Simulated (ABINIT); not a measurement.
# A GW chain in ABINIT: TiO2 (Anatase)

How does a plane-wave GW calculation on TiO2 (Anatase) run from the first input to the gap?

Main program and level: ABINIT 10.8.3; PBE and many-body steps on it, plane waves.

**Experimental background.**

- Gap 3.19 eV: optical gap from absorption edge; single-beam photoacoustic spectroscopy; powder (commercial TIO-13 powder, 93% anatase, no rutile, 70 m2/g) (“Combined Spectroscopic Methods of Determination of Density of Electronic States: Comparative Analysis of Diffuse Reflectance Spectroelectrochemistry and Reversed Double-Beam Photoacoustic Spectroscopy”, 2021, pmc:8041308).

- Gap 3.18 ± 0.03 eV: direct optical gap from Kubelka-Munk plot; UV-Vis diffuse reflectance; 300 K; powder (“Effect of Ethylene Glycol: Citric Acid Molar Ratio and pH on the Morphology, Vibrational, Optical and Electronic Properties of TiO2 and CuO Powders Synthesized by Pechini Method”, 2022, pmc:9369947).

- Gap 3.3 eV: indirect optical gap from Tauc plot; spectroscopic ellipsometry, Tauc plot; film (electron-beam evaporated polycrystalline film on Si, about 100 nm, slightly oxygen deficient (about 2 at%)) (“Defective TiO2 with high photoconductive gain for efficient and stable planar heterojunction perovskite solar cells”, 2016, pmc:4992141).

- Gap 3.17 eV: gap from valence band edge and flat band potential; valence-band XPS and Mott-Schottky plots; film (“Enhancement of Titania Photoanode Performance by Sandwiching Copper between Two Titania Layers”, 2020, pmc:7579609).

- Gap 3.98 eV: direct quasiparticle gap around Gamma; experiment quoted from earlier work; bulk crystal (anatase, value from earlier experiment) (quoted in “Giant exciton Mott density in anatase TiO2”, 2020, arxiv:2007.10051).

This is a selection; 13 further reports are not listed.

This is a report of a sequence of runs, with most program output left out.

## (1) Starting point

Symmetry: I4_1/amd, No. 141, tetragonal system. Conventional cell: a = 3.784 Å, b = 3.784 Å, c = 9.515 Å, α = 90.00°, β = 90.00°, γ = 90.00°. Nearest to Ti lie 6 O at 1.93 to 1.98 Å. O has 3 Ti at 1.93 to 1.98 Å nearest. Farther neighbours and most contacts between anions are not listed.

The cell and positions come from the Crystallography Open Database and are kept as given unless a step says otherwise.

## (2) Ground state

This step: ABINIT 10.8.3; DFT, PBE, plane waves, norm-conserving pseudopotentials.

The ground-state density comes first.

Input file run.abi:

```
acell 3*1.0 Angstrom
rprim 
  -1.892100000000 1.892100000000 4.757300000000
  1.892100000000 -1.892100000000 4.757300000000
  1.892100000000 1.892100000000 -4.757300000000
ntypat 2
znucl 22 8
natom 6
typat 1 1 2 2 2 2
xred 
  0.000000000000 0.000000000000 0.000000000000
  0.750000000000 0.250000000000 0.500000000000
  0.208100000000 0.208100000000 0.000000000000
  0.958100000000 0.458100000000 0.500000000000
  0.541900000000 0.041900000000 0.500000000000
  0.791900000000 0.791900000000 0.000000000000
pp_dirpath "pseudos"
pseudos "Ti.upf, O.upf"
ecut 38
ngkpt 8 8 8
nshiftk 1
shiftk 0 0 0
kptopt 1
chksymbreak 0
nband 31
occopt 1
tolvrs 1e-10
nstep 60
prtwf 0
optforces 0
optstress 0
indata_prefix "in"
outdata_prefix "out"
tmpdata_prefix "tmp"
```

Started as:

```sh
$ OMP_NUM_THREADS=1 mpirun -n 4 abinit run.abi > log
```

The job ended after 4 min (4 MPI ranks of Arm Neoverse V2, shared host; peak memory 0.58 GiB).

This step gave:

- total energy: -5040.0099 eV
- gap: 2.186 eV
- k of the valence top: -0.375, 0.375, 0
- k of the conduction bottom: 0, 0, 0
- least direct gap: 2.492 eV

The gap is indirect, with the least direct gap 0.31 eV higher.

## (3) Bands along the symmetry lines

The cheap functional maps the bands first; the places of the edges decide which points the dearer methods must see.

Input file run.abi:

```
acell 3*1.0 Angstrom
rprim 
  -1.892100000000 1.892100000000 4.757300000000
  1.892100000000 -1.892100000000 4.757300000000
  1.892100000000 1.892100000000 -4.757300000000
ntypat 2
znucl 22 8
natom 6
typat 1 1 2 2 2 2
xred 
  0.000000000000 0.000000000000 0.000000000000
  0.750000000000 0.250000000000 0.500000000000
  0.208100000000 0.208100000000 0.000000000000
  0.958100000000 0.458100000000 0.500000000000
  0.541900000000 0.041900000000 0.500000000000
  0.791900000000 0.791900000000 0.000000000000
pp_dirpath "pseudos"
pseudos "Ti.upf, O.upf"
ecut 38
iscf -2
irdden 1
kptopt 0
nkpt 76
kpt 
  0.00000000 0.00000000 0.00000000
  0.00000000 0.00000000 0.06250000
  0.00000000 0.00000000 0.12500000
  0.00000000 0.00000000 0.18750000
  0.00000000 0.00000000 0.25000000
  0.00000000 0.00000000 0.31250000
  0.00000000 0.00000000 0.37500000
  0.00000000 0.00000000 0.43750000
  0.00000000 0.00000000 0.50000000
  0.03125000 0.03125000 0.46875000
  0.06250000 0.06250000 0.43750000
  0.09375000 0.09375000 0.40625000
  0.12500000 0.12500000 0.37500000
  0.15625000 0.15625000 0.34375000
  0.18750000 0.18750000 0.31250000
  0.21875000 0.21875000 0.28125000
  0.25000000 0.25000000 0.25000000
  0.21875000 0.28125000 0.21875000
  0.18750000 0.31250000 0.18750000
  0.15625000 0.34375000 0.15625000
  0.12500000 0.37500000 0.12500000
  0.09375000 0.40625000 0.09375000
  0.06250000 0.43750000 0.06250000
  0.03125000 0.46875000 0.03125000
  0.00000000 0.50000000 0.00000000
  0.00000000 0.43750000 0.00000000
  0.00000000 0.37500000 0.00000000
  0.00000000 0.31250000 0.00000000
  0.00000000 0.25000000 0.00000000
  0.00000000 0.18750000 0.00000000
  0.00000000 0.12500000 0.00000000
  0.00000000 0.06250000 0.00000000
  0.00000000 0.00000000 0.00000000
  0.06250000 0.06250000 -0.06250000
  0.12500000 0.12500000 -0.12500000
  0.18750000 0.18750000 -0.18750000
  0.25000000 0.25000000 -0.25000000
  0.31250000 0.31250000 -0.31250000
  0.37500000 0.37500000 -0.37500000
  0.43750000 0.43750000 -0.43750000
  0.50000000 0.50000000 -0.50000000
  0.47369330 0.52630670 -0.47369330
  0.44738660 0.55261340 -0.44738660
  0.42107990 0.57892010 -0.42107990
  0.39477321 0.60522679 -0.39477321
  0.36846651 0.63153349 -0.36846651
  0.34215981 0.65784019 -0.34215981
  0.31585311 0.68414689 -0.31585311
  0.28954641 0.71045359 -0.28954641
  -0.28954641 0.28954641 0.28954641
  -0.25335311 0.25335311 0.25335311
  -0.21715981 0.21715981 0.21715981
  -0.18096651 0.18096651 0.18096651
  -0.14477320 0.14477320 0.14477320
  -0.10857990 0.10857990 0.10857990
  -0.07238660 0.07238660 0.07238660
  -0.03619330 0.03619330 0.03619330
  0.00000000 0.00000000 0.00000000
  0.00000000 0.00000000 0.50000000
  -0.00988660 0.00988660 0.50000000
  -0.01977321 0.01977321 0.50000000
  -0.02965981 0.02965981 0.50000000
  -0.03954642 0.03954642 0.50000000
  -0.04943302 0.04943302 0.50000000
  -0.05931962 0.05931962 0.50000000
  -0.06920623 0.06920623 0.50000000
  -0.07909283 0.07909283 0.50000000
  0.50000000 0.50000000 -0.07909283
  0.50000000 0.50000000 -0.13170623
  0.50000000 0.50000000 -0.18431962
  0.50000000 0.50000000 -0.23693302
  0.50000000 0.50000000 -0.28954642
  0.50000000 0.50000000 -0.34215981
  0.50000000 0.50000000 -0.39477321
  0.50000000 0.50000000 -0.44738660
  0.50000000 0.50000000 -0.50000000
istwfk *1
nband 31
nbdbuf 2
tolwfr 1e-08
nstep 40
prtwf 0
prtvol 0
indata_prefix "in"
outdata_prefix "out"
tmpdata_prefix "tmp"
```

Wall time 3 min (4 MPI ranks); peak memory 0.5 GiB.

Numbers from this step:

```
gap                        : 2.141 eV
k of the valence top       : 0, 0, 0.4375
k of the conduction bottom : 0, 0, 0
least direct gap           : 2.492 eV
```

The gap is 2.141 eV, −0.045 eV from the run before at this level.

The electronic bands at the labelled points (eV, zero at the top of the highest filled band):

```csv
point,band 21,band 22,band 23,band 24,band 25,band 26,band 27,band 28
Γ,-0.78,-0.78,-0.48,-0.48,2.14,2.89,4.02,4.02
halfway,-1.84,-0.96,-0.61,-0.25,3.01,3.16,3.54,3.77
X,-2.07,-2.07,-0.05,-0.05,3.38,3.38,3.85,3.85
halfway,-1.81,-1.81,-0.14,-0.14,3.45,3.45,3.78,3.78
P,-1.60,-1.60,-0.24,-0.24,3.61,3.61,3.64,3.64
halfway,-1.90,-0.97,-0.60,-0.35,3.18,3.32,3.71,3.73
N,-1.96,-0.95,-0.86,-0.65,3.27,3.58,3.60,3.70
halfway,-1.35,-0.80,-0.80,-0.53,3.00,3.26,3.36,3.64
Γ,-0.78,-0.78,-0.48,-0.48,2.14,2.89,4.02,4.02
halfway,-1.08,-1.08,-0.25,-0.25,2.24,2.77,3.86,3.86
M,-1.27,-1.27,-0.14,-0.14,2.50,2.50,3.81,3.81
halfway,-1.32,-0.72,-0.61,-0.57,2.76,3.23,3.44,3.58
S,-1.20,-0.94,-0.91,-0.84,3.24,3.52,3.60,3.66
jump to S0,-1.20,-0.94,-0.91,-0.84,3.24,3.52,3.60,3.66
halfway,-1.49,-0.92,-0.84,-0.58,3.15,3.34,3.37,3.66
Γ,-0.78,-0.78,-0.48,-0.48,2.14,2.89,4.02,4.02
jump to X,-2.07,-2.07,-0.05,-0.05,3.38,3.38,3.85,3.85
halfway,-2.02,-2.02,-0.06,-0.06,3.37,3.37,3.83,3.83
R,-1.91,-1.91,-0.09,-0.09,3.35,3.35,3.79,3.79
jump to G,-1.91,-1.91,-0.09,-0.09,3.35,3.35,3.79,3.79
halfway,-1.09,-1.09,-0.53,-0.53,3.08,3.08,3.58,3.58
M,-1.27,-1.27,-0.14,-0.14,2.50,2.50,3.81,3.81
```

## (4) Empty states on the mesh, 4×4×4 mesh, 93 bands

The sums over transitions need many empty states on a uniform mesh; this step solves for them.

Input file run.abi:

```
acell 3*1.0 Angstrom
rprim 
  -1.892100000000 1.892100000000 4.757300000000
  1.892100000000 -1.892100000000 4.757300000000
  1.892100000000 1.892100000000 -4.757300000000
ntypat 2
znucl 22 8
natom 6
typat 1 1 2 2 2 2
xred 
  0.000000000000 0.000000000000 0.000000000000
  0.750000000000 0.250000000000 0.500000000000
  0.208100000000 0.208100000000 0.000000000000
  0.958100000000 0.458100000000 0.500000000000
  0.541900000000 0.041900000000 0.500000000000
  0.791900000000 0.791900000000 0.000000000000
pp_dirpath "pseudos"
pseudos "Ti.upf, O.upf"
ecut 38
ngkpt 4 4 4
nshiftk 1
shiftk 0 0 0
kptopt 1
chksymbreak 0
iscf -2
irdden 1
istwfk *1
nband 93
nbdbuf 8
tolwfr 1e-09
nstep 60
prtvol 0
indata_prefix "in"
outdata_prefix "out"
tmpdata_prefix "tmp"
```

Run time: 77 s. Hardware: 4 MPI ranks; peak memory 0.42 GiB; 5.1 min of CPU time.

Numbers from this step:

```yaml
gap: 2.189 eV
k_of_the_valence_top: 0.5, 0.5, 0
k_of_the_conduction_bottom: 0, 0, 0
least_direct_gap: 2.492 eV
k_points_computed: 13
lowest_point_of_the_top_converged_band_above_the_valence_top: 45.80 eV
```

On this mesh the gap is 2.189 eV.

## (5) Screening, 4×4×4 mesh, 85 bands, screening to 119.7 eV

The RPA dielectric matrix is built and inverted for each q.

This step: RPA screening on PBE, plane waves, norm-conserving pseudopotentials.

run.abi, as its differences from that of step 4:

```diff
@@ -24,10 +24,11 @@
 chksymbreak 0
-iscf -2
-irdden 1
 istwfk *1
-nband 93
-nbdbuf 8
-tolwfr 1e-09
-nstep 60
-prtvol 0
+occopt 1
+irdwfk 1
+optdriver 3
+nband 85
+ecuteps 4.4
+inclvkb 2
+awtr 1
+symchi 1
 indata_prefix "in"
```

The job ended after 16 min (4 MPI ranks; peak memory 13 GiB).

Numbers from this step:

```yaml
eps_infinity_with_local_fields_on_this_mesh_along_the_program_s_q_direction: 6.676
the_same_without_local_fields: 7.024
plasma_frequency: 31.17 eV
plane_waves_in_the_screening_matrix: 205
```

Local fields lower ε∞ by 5 %.

## (6) Self-energy, 4×4×4 mesh, 85 bands, screening to 119.7 eV

The self-energy is evaluated for the states that the input lists, and the levels follow from it, in one-shot runs by the linearised quasiparticle equation.

This step: G0W0 on PBE, plane waves, norm-conserving pseudopotentials.

run.abi, as its differences from that of step 5:

```diff
@@ -27,8 +27,19 @@
 irdwfk 1
-optdriver 3
+optdriver 4
 nband 85
+gwcalctyp 0
+ecutsigx 38
+symsigma 1
+nkptgw 3
+kptgw 
+  0.5000000000 0.5000000000 0.0000000000
+  0.0000000000 0.0000000000 0.0000000000
+  -0.2500000000 -0.2500000000 0.2500000000
+bdgw 
+  23 26
+  23 26
+  23 26
 ecuteps 4.4
-inclvkb 2
-awtr 1
-symchi 1
+irdscr 1
+ppmodel 1
 indata_prefix "in"
```

Run time: 38 s. Hardware: 4 MPI ranks; peak memory 7.5 GiB; 2.5 min of CPU time.

Numbers from this step:

```
G0W0 gap on the points computed              : 3.748 eV
starting gap on the mesh                     : 2.189 eV
k of the valence top                         : 0.5, 0.5, 0
k of the conduction bottom                   : 0, 0, 0
Z at the valence top                         : 0.764
Z at the conduction bottom                   : 0.786
least direct G0W0 gap on the computed points : 4.083 eV
```

The gap on the mesh goes from 2.19 eV to 3.75 eV, a correction of +1.56 eV.

Limits: finite bands, cutoff and mesh. v1 is the top filled band, c1 the lowest empty one. The levels before and after the correction (eV, zero at the valence-band top of each column):

```csv
,conduction bottom,valence top
Kohn-Sham,2.19,0.00
G0W0,3.75,0.00
```

```csv
,level,energy (eV)
Kohn-Sham,(0.5 0.5 0) v2-v1,0.000
Kohn-Sham,(0.5 0.5 0) c1-c2,3.429
Kohn-Sham,Γ v2-v1,-0.429
Kohn-Sham,Γ c1,2.189
Kohn-Sham,Γ c2,2.935
G0W0,(0.5 0.5 0) v2-v1,0.000
G0W0,(0.5 0.5 0) c1-c2,5.232
G0W0,Γ v2-v1,-0.510
G0W0,Γ c1,3.748
G0W0,Γ c2,4.690
```

## (7) Where the time went

Times are wall times on 4 MPI ranks of Arm Neoverse V2, shared host, good to a factor of about two.

```csv
step,time,share,memory (GiB)
ground state,4 min,16 %,0.58
bands along the symmetry lines,3 min,12 %,0.5
empty states on the mesh,77 s,5 %,0.42
screening,16 min,65 %,13
self-energy,38 s,3 %,7.5
```

## (8) Outcome

```json
{
  "PBE gap": "2.14 eV, indirect",
  "G0W0 gap on the mesh": "3.75 eV",
  "G0W0 gap over the zone (rigid shift)": "3.70 eV",
  "GW settings": "4×4×4 mesh, 85 bands, screening to 119.7 eV, Godby-Needs plasmon pole",
  "known limits": "not at the basis limit"
}
```

**Reading.** G0W0 moves the gap on the mesh from 2.19 eV to 3.75 eV (+1.56 eV), with Z of 0.76 and 0.79 at the edges. The mesh misses the band edges by 0.05 eV in all; a rigid shift gives 3.70 eV for the zone. Local fields lower the RPA ε∞ on this mesh from 7.02 to 6.68. Only 3 of the mesh's irreducible points were corrected, so a valley elsewhere could overtake. The dearest step here is «screening». Against experiment, by G0W0@PBE: the gap of 3.70 eV lies +0.51 eV from the measured 3.19 eV (optical, 2021); the direct gap of 4.08 eV lies +0.90 eV from the measured 3.18 ± 0.03 eV (direct, 300 K, 2022); the gap of 3.70 eV lies +0.40 eV from the measured 3.3 eV (indirect, 2016); the gap of 3.70 eV lies +0.53 eV from the measured 3.17 eV (kind not stated, 2020); the direct gap of 4.08 eV lies +0.10 eV from the measured 3.98 eV (electronic, quoted 2020). An exciton line or allowed optical edge lies below the quasiparticle gap by the binding energy; a forbidden edge can push the onset above it. The calculation has static nuclei and no excitons; a measured gap holds zero-point and thermal motion, which mostly lowers it. Bands and cutoff are finite, so the gap is not at the basis limit. The miss can reach some tenths of an eV and take either sign; the mesh is an error of its own. In the G0W0 run levels were corrected at 3 k points alone, so a gap called «on the mesh» is the least over those, and an edge elsewhere would be missed.

[Paths, hosts, dates, memory and timing lines, banners, echoed tables and standing remarks are left out of the program output.]

[Logs are printed without paths, hosts, clocks, repeated set-up lines and the standing remarks that a program may print on its own settings, such as how far it seeks lower states.]

[Runs of the session that timed out or met a known fault of the program may be left out.]

[Hosts, paths, dates, database ids (printed as entryN), source tags and the programs' standing remarks are cut or masked in the printed files.]

[G0W0 gaps are taken among the corrected bands and points alone; a level outside them can change the order at an edge.]

[Where the unnamed code stands beside ABINIT at settings called matched, ABINIT's density can come from a denser mesh and the files from another edition; pairs whose starting gaps differed by over 0.03 eV were left out, so agreement reads better than it is.]
